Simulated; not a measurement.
# LaYO2F2 (model structure): convergence and level of theory in optics, part 2 of 2

Aim: to see which settings the spectrum of LaYO2F2 (model structure) depends on, and what each costs. The structure is a model built here, which may or may not match a known phase. It was built so: 1 of the 2 La atoms of the cell replaced by Y in the P4/nmm structure of LaOF.

DFT, PBE, plane-wave PAW, default files, scalar-relativistic, independent-particle optical response without local fields.

So far, electronic dielectric constant ε∞, mean over x, y and z (by symmetry where fewer were run): step 3 (spectrum) 3.69.

### Step 7. Functional LDA

Against step 3, at the same geometry, the functional changes.

This step: DFT, LDA, plane-wave PAW, default files, scalar-relativistic, independent-particle optical response without local fields.

Contents of input.yaml:

```yaml
crystal:
  lattice:
    - [3.97343837, 0.0, 0.0]
    - [0.0, 3.97343837, 0.0]
    - [0.0, 0.0, 5.7076247346]
  atoms:
    - { symbol: La, position: [0.0, 0.5, 0.7142275602] }
    - { symbol: "Y", position: [0.5, 0.0, 0.2908634744] }
    - { symbol: F, position: [0.5, 0.5, 0.0105559981] }
    - { symbol: F, position: [0.0, 0.0, 0.0105559981] }
    - { symbol: O, position: [0.5, 0.5, 0.4868984847] }
    - { symbol: O, position: [0.0, 0.0, 0.4868984847] }
kpoints:
  mp_grid: { grid: [6, 6, 4] }
scf:
  occupations: { method: fixed }
hamiltonian:
  xc: lda
  pseudopotentials: { kind: paw }
output:
  optics:
    e_range: [0, 30]
    de: 0.05
    sigma: 0.1
    nscf_kmesh: { grid: [6, 6, 6] }
    bands: auto
```

Total energies of two functionals don't compare.

On the command line:

```
$ dft run input.yaml --threads 2 --pin off --max-ram 5120MiB --backend cpu --events-out ev --progress --plain --runs-dir out
```

Elapsed: 32 s, on 2 threads of AMD EPYC 9R45, shared host; peak memory 1.6 GiB; 63 s of CPU time.

Numbers from this step:

```
electronic dielectric constant ε∞, mean over x, y and z (by symmetry where fewer were run) : 3.788
absorption onset, first axis (α over 10⁴ cm⁻¹, or the direct gap if that lies higher)      : 4.608 eV
main peak of Im epsilon, first axis                                                        : 9.247 eV
least direct gap on the mesh                                                               : 4.608 eV
spectra valid up to                                                                        : 44.69 eV
program's estimate of the k-sum error in Im epsilon                                        : 0.16 %
electrons in the f-sum                                                                     : 36.79
```

The Im ε, E ∥ x or y has structure finer than the step of the table below, so its rows give means over 1 eV, whole bins alone (the curve runs from 0 to 30 eV). Peaks (eV: height): base run 8.2: 6.08, 9.3: 7.06, 20.6: 2.48, 26.3: 2.05; functional LDA 5.6: 3.00, 8.0: 5.97, 9.2: 7.05, 20.4: 2.42, 26.1: 1.97.

The runs together, line E ∥ x or y. The Im ε, E ∥ x or y by photon energy; means over each step:

```
photon energy (eV)  base run  functional LDA
                 3         0               0
                 4         0         0.00148
                 5     0.943            1.27
                 6      2.65            2.90
                 7      3.05            3.13
                 8      4.83            4.98
                 9      5.38            5.53
                10      5.80            5.65
                11      2.33            2.31
                12      1.20            1.25
                13     0.860           0.946
                14     0.823           0.842
                15     0.503           0.558
                16     0.629           0.753
                17     0.923           0.914
                18      1.29            1.41
                19      1.79            1.82
                20      1.97            2.08
                21      2.06            2.01
                22      2.13            1.92
                23      1.47            1.44
                24     0.843           0.785
                25     0.925            1.09
                26      1.36            1.45
                27      1.38            1.23
                28      1.31            1.32
                29      1.03           0.898
```

ε∞ goes from 3.69 to 3.79, the least direct gap goes from 4.77 to 4.61 eV, the onset goes from 4.77 to 4.61 eV and the main peak goes from 9.29 to 9.25 eV, at about the same cost.

### Step 8. Runs side by side

Times are for 2 threads of AMD EPYC 9R45, shared host. Results by setting:

```
no.                run  electronic dielectric constant ε∞, mean over x, y and z (by symmetry where fewer were run)  absorption onset, first axis (α over 10⁴ cm⁻¹, or the direct gap if that lies higher) (eV)  main peak of Im epsilon, first axis (eV)  time  memory (GiB)
  1           spectrum                                                                                       3.691                                                                                       4.766                                     9.294  29 s           1.6
  2       volume, +2 %                                                                                       3.680                                                                                       4.704                                     9.118  29 s           1.5
  3  functional r2SCAN                                                                                       3.411                                                                                       5.162                                     9.894  43 s           1.9
  4    functional RPBE                                                                                       3.631                                                                                       4.884                                     9.321  29 s           1.6
  5     functional LDA                                                                                       3.788                                                                                       4.608                                     9.247  32 s           1.6
```

### Step 9. What came out

```yaml
electronic_dielectric_constant_eps_infinity_mean_over_x_y_and_z_by_symmetry_where_fewer_were_run_independent_particles: 3.69
absorption_onset_first_axis_alpha_over_1e4_cm_minus1_or_the_direct_gap_if_that_lies_higher: 4.77 eV
main_peak_of_im_epsilon_first_axis: 9.29 eV
```

**Reading.** ε∞ moves most in “functional r2SCAN” (-8 %), “functional LDA” (+3 %) and “functional RPBE” (-2 %). It changes by under 1 % in “volume, +2 %”. Absorption passes 10⁴ cm⁻¹ from the direct gap on, 4.77 eV, in the ultraviolet, so the visible is passed. Across the runs of step 8 the electronic dielectric constant ε∞, mean over x, y and z (by symmetry where fewer were run) runs from 3.41 (functional r2SCAN) to 3.79 (functional LDA), while the wall time spans a factor of 1.5. Excitons and phonon-assisted transitions are missing, and so are local fields; PBE gaps are as a rule too small, which pulls the onset down and ε∞ up. In the base run ε includes the program's bounded estimate of what the bands above those summed add. Spin-orbit coupling is left out although heavy atoms are present.

[Logs are printed without paths, hosts, clocks, repeated set-up lines and the standing remarks that a program may print on its own settings, such as how far it seeks lower states.]

[Hosts, paths, dates, database ids (printed as entryN), source tags and the programs' standing remarks are cut or masked in the printed files.]
